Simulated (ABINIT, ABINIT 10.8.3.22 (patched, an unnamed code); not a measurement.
# Quasiparticle gap of CsI (Pm-3m) in ABINIT

Wanted: ground state, empty states, screening and self-energy for CsI (Pm-3m).

Method: LDA and many-body steps on it, plane waves, in ABINIT 10.8.3.22 (patched build).

This is a report of a sequence of runs, with most program output left out.

## 1. Set-up

Symmetry: Pm-3m, No. 221, cubic system. Conventional cell: a = 4.567 Å, b = 4.567 Å, c = 4.567 Å, α = 90.00°, β = 90.00°, γ = 90.00°. Cs has 8 I at 3.95 Å nearest. Nearest to I lie 8 Cs at 3.95 Å. Farther neighbours and most contacts between anions are not listed.

Coordinates:

```cif
data_structure
_symmetry_space_group_name_H-M 'P 1'
_symmetry_Int_Tables_number 1
_cell_length_a 4.5667
_cell_length_b 4.5667
_cell_length_c 4.5667
_cell_angle_alpha 90.000
_cell_angle_beta 90.000
_cell_angle_gamma 90.000
_cell_volume 95.24
loop_
_atom_site_label
_atom_site_type_symbol
_atom_site_fract_x
_atom_site_fract_y
_atom_site_fract_z
_atom_site_occupancy
Cs1 Cs 0.00000 0.00000 0.00000 1
I2 I 0.50000 0.50000 0.50000 1
```

The cell and positions come from the Crystallography Open Database and are kept as given unless a step says otherwise. Spin-orbit coupling is left out unless a step names it.

## 2. Ground state

This step: ABINIT 10.8.3.22 (patched build); DFT, LDA, plane waves, norm-conserving pseudopotentials.

The ground-state density comes first.

File run.abi:

```
acell 3*1.0 Angstrom
rprim 
  4.566700000000 0.000000000000 0.000000000000
  0.000000000000 4.566700000000 0.000000000000
  0.000000000000 0.000000000000 4.566700000000
ntypat 2
znucl 55 53
natom 2
typat 1 2
xred 
  0.000000000000 0.000000000000 0.000000000000
  0.500000000000 0.500000000000 0.500000000000
pp_dirpath "pseudos"
pseudos "Cs.upf, I.upf"
ecut 31
ngkpt 4 4 4
nshiftk 1
shiftk 0 0 0
kptopt 1
chksymbreak 0
nband 13
occopt 1
tolvrs 1e-10
nstep 60
prtwf 0
optforces 0
optstress 0
indata_prefix "in"
outdata_prefix "out"
tmpdata_prefix "tmp"
```

The run is started by

```console
abinit run.abi > log
```

Elapsed: 20 s, on 1 MPI rank of Arm Neoverse V1, shared host; peak memory 0.08 GiB.

Numbers from this step:

| Property | Result |
| --- | --- |
| total energy | -995.0639 eV |
| gap | 3.524 eV |
| k of the valence top | 0.5, 0.5, 0 |
| k of the conduction bottom | 0, 0, 0 |
| least direct gap | 3.612 eV |

The gap is indirect, with the least direct gap 0.09 eV higher.

## 3. Bands along the symmetry lines

Levels along a band path, at the cheap level, show where the edges lie and whether the meshes to come will hold them.

File run.abi:

```
acell 3*1.0 Angstrom
rprim 
  4.566700000000 0.000000000000 0.000000000000
  0.000000000000 4.566700000000 0.000000000000
  0.000000000000 0.000000000000 4.566700000000
ntypat 2
znucl 55 53
natom 2
typat 1 2
xred 
  0.000000000000 0.000000000000 0.000000000000
  0.500000000000 0.500000000000 0.500000000000
pp_dirpath "pseudos"
pseudos "Cs.upf, I.upf"
ecut 31
iscf -2
irdden 1
kptopt 0
nkpt 50
kpt 
  0.00000000 0.00000000 0.00000000
  0.00000000 0.06250000 0.00000000
  0.00000000 0.12500000 0.00000000
  0.00000000 0.18750000 0.00000000
  0.00000000 0.25000000 0.00000000
  0.00000000 0.31250000 0.00000000
  0.00000000 0.37500000 0.00000000
  0.00000000 0.43750000 0.00000000
  0.00000000 0.50000000 0.00000000
  0.06250000 0.50000000 0.00000000
  0.12500000 0.50000000 0.00000000
  0.18750000 0.50000000 0.00000000
  0.25000000 0.50000000 0.00000000
  0.31250000 0.50000000 0.00000000
  0.37500000 0.50000000 0.00000000
  0.43750000 0.50000000 0.00000000
  0.50000000 0.50000000 0.00000000
  0.43750000 0.43750000 0.00000000
  0.37500000 0.37500000 0.00000000
  0.31250000 0.31250000 0.00000000
  0.25000000 0.25000000 0.00000000
  0.18750000 0.18750000 0.00000000
  0.12500000 0.12500000 0.00000000
  0.06250000 0.06250000 0.00000000
  0.00000000 0.00000000 0.00000000
  0.06250000 0.06250000 0.06250000
  0.12500000 0.12500000 0.12500000
  0.18750000 0.18750000 0.18750000
  0.25000000 0.25000000 0.25000000
  0.31250000 0.31250000 0.31250000
  0.37500000 0.37500000 0.37500000
  0.43750000 0.43750000 0.43750000
  0.50000000 0.50000000 0.50000000
  0.43750000 0.50000000 0.43750000
  0.37500000 0.50000000 0.37500000
  0.31250000 0.50000000 0.31250000
  0.25000000 0.50000000 0.25000000
  0.18750000 0.50000000 0.18750000
  0.12500000 0.50000000 0.12500000
  0.06250000 0.50000000 0.06250000
  0.00000000 0.50000000 0.00000000
  0.50000000 0.50000000 0.50000000
  0.50000000 0.50000000 0.43750000
  0.50000000 0.50000000 0.37500000
  0.50000000 0.50000000 0.31250000
  0.50000000 0.50000000 0.25000000
  0.50000000 0.50000000 0.18750000
  0.50000000 0.50000000 0.12500000
  0.50000000 0.50000000 0.06250000
  0.50000000 0.50000000 0.00000000
istwfk *1
nband 15
nbdbuf 2
tolwfr 1e-08
nstep 40
prtwf 0
prtvol 0
indata_prefix "in"
outdata_prefix "out"
tmpdata_prefix "tmp"
```

The run is started by

```console
abinit run.abi > log
```

Run time: 86 s. Hardware: 1 MPI rank; peak memory 0.12 GiB.

This step gave:

```
gap                        : 3.524 eV
k of the valence top       : 0.5, 0.5, 0
k of the conduction bottom : 0, 0, 0
least direct gap           : 3.612 eV
```

The gap is 3.524 eV, as in the run before at this level.

Electronic bands along the path, in eV, zero at the top of the highest filled band; v1 is the highest filled band, c1 the lowest empty one:

```tsv
point	v4	v3	v2	v1	c1	c2	c3	c4
Γ	-7.03	-0.09	-0.09	-0.09	3.52	3.99	3.99	7.72
halfway	-7.00	-0.98	-0.17	-0.17	4.35	4.70	5.24	7.57
X	-6.97	-1.62	-0.25	-0.25	5.01	6.23	6.50	6.58
halfway	-6.95	-1.25	-0.60	-0.13	4.73	5.33	6.67	6.70
M	-6.92	-0.87	-0.87	0.00	4.00	4.73	5.99	5.99
halfway	-6.97	-0.99	-0.56	-0.15	4.80	4.99	5.89	6.65
Γ	-7.03	-0.09	-0.09	-0.09	3.52	3.99	3.99	7.72
halfway	-7.10	-0.75	-0.71	-0.71	5.79	5.79	5.93	6.12
R	-7.30	-1.34	-1.34	-1.34	6.96	6.96	6.96	7.75
halfway	-7.14	-1.16	-0.86	-0.49	5.29	5.67	5.77	7.22
X	-6.97	-1.62	-0.25	-0.25	5.01	6.23	6.50	6.58
jump to R	-7.30	-1.34	-1.34	-1.34	6.96	6.96	6.96	7.75
halfway	-7.12	-1.11	-1.11	-0.77	5.13	6.22	6.29	6.29
M	-6.92	-0.87	-0.87	0.00	4.00	4.73	5.99	5.99
```

## 4. Empty states on the mesh, 2×2×2 mesh, 178 bands

The sums over transitions need many empty states on a uniform mesh; this step solves for them.

File run.abi:

```
acell 3*1.0 Angstrom
rprim 
  4.566700000000 0.000000000000 0.000000000000
  0.000000000000 4.566700000000 0.000000000000
  0.000000000000 0.000000000000 4.566700000000
ntypat 2
znucl 55 53
natom 2
typat 1 2
xred 
  0.000000000000 0.000000000000 0.000000000000
  0.500000000000 0.500000000000 0.500000000000
pp_dirpath "pseudos"
pseudos "Cs.upf, I.upf"
ecut 31
ngkpt 2 2 2
nshiftk 1
shiftk 0 0 0
kptopt 1
chksymbreak 0
iscf -2
irdden 1
istwfk *1
nband 178
nbdbuf 16
tolwfr 1e-09
nstep 60
prtvol 0
indata_prefix "in"
outdata_prefix "out"
tmpdata_prefix "tmp"
```

The run is started by

```console
abinit run.abi > log
```

The job ended after 2.3 min (1 MPI rank; peak memory 0.14 GiB).

This step gave:

```
gap                                                           : 3.524 eV
k of the valence top                                          : 0.5, 0.5, 0
k of the conduction bottom                                    : 0, 0, 0
least direct gap                                              : 3.612 eV
k points computed                                             : 4
lowest point of the top converged band, above the valence top : 71.8971 eV
```

On this mesh the gap is 3.524 eV.

## 5. Screening, 2×2×2 mesh, 162 bands, screening to 176.9 eV

The RPA dielectric matrix is built and inverted for each q.

This step: RPA screening on LDA, plane waves, norm-conserving pseudopotentials.

run.abi, as its differences from that of step 4:

```diff
@@ -20,10 +20,11 @@
 chksymbreak 0
-iscf -2
-irdden 1
 istwfk *1
-nband 178
-nbdbuf 16
-tolwfr 1e-09
-nstep 60
-prtvol 0
+occopt 1
+irdwfk 1
+optdriver 3
+nband 162
+ecuteps 6.5
+inclvkb 2
+awtr 1
+symchi 1
 indata_prefix "in"
```

The run is started by

```console
abinit run.abi > log
```

The job ended after 34 s (1 MPI rank; peak memory 0.47 GiB).

This step gave:

* ε∞ with local fields, on this mesh, along the program's q direction: 4.198
* the same without local fields: 5.018
* plasma frequency: 15.22 eV
* plane waves in the screening matrix: 485

Local fields lower ε∞ by 16 %. On a Γ-centred mesh this coarse the value itself is usually too large, while a short band sum pulls it down.

## 6. Self-energy, 2×2×2 mesh, 162 bands, screening to 176.9 eV

The self-energy is evaluated for the states that the input lists, and the levels follow from it, in one-shot runs by the linearised quasiparticle equation.

This step: G0W0 on LDA, plane waves, norm-conserving pseudopotentials.

run.abi, as its differences from that of step 5:

```diff
@@ -23,8 +23,17 @@
 irdwfk 1
-optdriver 3
+optdriver 4
 nband 162
+gwcalctyp 0
+ecutsigx 31
+symsigma 1
+nkptgw 2
+kptgw 
+  0.5000000000 0.5000000000 0.0000000000
+  0.0000000000 0.0000000000 0.0000000000
+bdgw 
+  6 10
+  6 11
 ecuteps 6.5
-inclvkb 2
-awtr 1
-symchi 1
+irdscr 1
+ppmodel 1
 indata_prefix "in"
```

The run is started by

```console
abinit run.abi > log
```

Wall time 97 s (1 MPI rank); peak memory 0.53 GiB.

This step gave:

- G0W0 gap on the points computed: 5.493 eV
- starting gap on the mesh: 3.524 eV
- k of the valence top: 0.5, 0.5, 0
- k of the conduction bottom: 0, 0, 0
- Z at the valence top: 0.796
- Z at the conduction bottom: 0.833
- least direct G0W0 gap on the computed points: 5.582 eV

The gap on the mesh goes from 3.52 eV to 5.49 eV, a correction of +1.97 eV.

Limits: finite bands, cutoff and mesh; no spin-orbit coupling; coarse k mesh. v1 is the top filled band, c1 the lowest empty one. The levels before and after the correction (eV, zero at the valence-band top of each column):

```tsv
	conduction bottom	valence top
Kohn-Sham	3.52	0.00
G0W0	5.49	0.00
```

```tsv
	level	energy (eV)
Kohn-Sham	(0.5 0.5 0) v3-v2	-0.872
Kohn-Sham	(0.5 0.5 0) v1	0.000
Kohn-Sham	(0.5 0.5 0) c1	4.002
Kohn-Sham	(0.5 0.5 0) c2	4.733
Kohn-Sham	Γ v3-v1	-0.088
Kohn-Sham	Γ c1	3.524
Kohn-Sham	Γ c2-c3	3.988
G0W0	(0.5 0.5 0) v3-v2	-0.899
G0W0	(0.5 0.5 0) v1	0.000
G0W0	(0.5 0.5 0) c1	5.918
G0W0	(0.5 0.5 0) c2	6.736
G0W0	Γ v3-v1	-0.089
G0W0	Γ c1	5.493
G0W0	Γ c2-c3	5.909
```

## 7. Where the time went

Times are wall times on 1 MPI rank of Arm Neoverse V1, shared host, good to a factor of about two.

```tsv
step	time	share	memory (GiB)
ground state	20 s	5 %	0.08
bands along the symmetry lines	86 s	23 %	0.12
empty states on the mesh	2.3 min	36 %	0.14
screening	34 s	9 %	0.47
self-energy	97 s	26 %	0.53
```

## 8. Summary of results

```json
{
 "LDA gap": "3.52 eV, indirect",
 "G0W0 gap on the mesh": "5.49 eV",
 "GW settings": "2×2×2 mesh, 162 bands, screening to 176.9 eV, Godby-Needs plasmon pole",
 "known limits": "not at the basis limit; no spin-orbit coupling; coarse k mesh"
}
```

What this shows: G0W0 moves the gap on the mesh from 3.52 eV to 5.49 eV (+1.97 eV), with Z of 0.80 and 0.83 at the edges. Local fields lower the RPA ε∞ on this mesh from 5.02 to 4.20; a Γ-centred mesh this coarse tends to raise both, most where the direct gap is narrow, while a short band sum lowers them. Only 2 of the mesh's irreducible points were corrected, so a valley elsewhere could overtake. Bands and cutoff are finite, so the gap is not at the basis limit. The miss can reach some tenths of an eV and take either sign; the mesh is an error of its own. In the G0W0 run levels were corrected at 2 k points alone, so a gap called «on the mesh» is the least over those, and an edge elsewhere would be missed. The 2×2×2 mesh is coarse for this cell, which bears on the long-range parts of exchange and screening. The many-body steps are scalar-relativistic: spin-orbit coupling is not in them.

[Paths, hosts, dates, memory and timing lines, banners, echoed tables and standing remarks are left out of the program output.]

[Logs are printed without paths, hosts, clocks, repeated set-up lines and the standing remarks that a program may print on its own settings, such as how far it seeks lower states.]

[Runs of the session that timed out or met a known fault of the program may be left out.]

[Hosts, paths, dates, database ids (printed as entryN), source tags and the programs' standing remarks are cut or masked in the printed files.]

[G0W0 gaps are taken among the corrected bands and points alone; a level outside them can change the order at an edge.]

[Where the unnamed code stands beside ABINIT at settings called matched, ABINIT's density can come from a denser mesh and the files from another edition; pairs whose starting gaps differed by over 0.03 eV were left out, so agreement reads better than it is.]
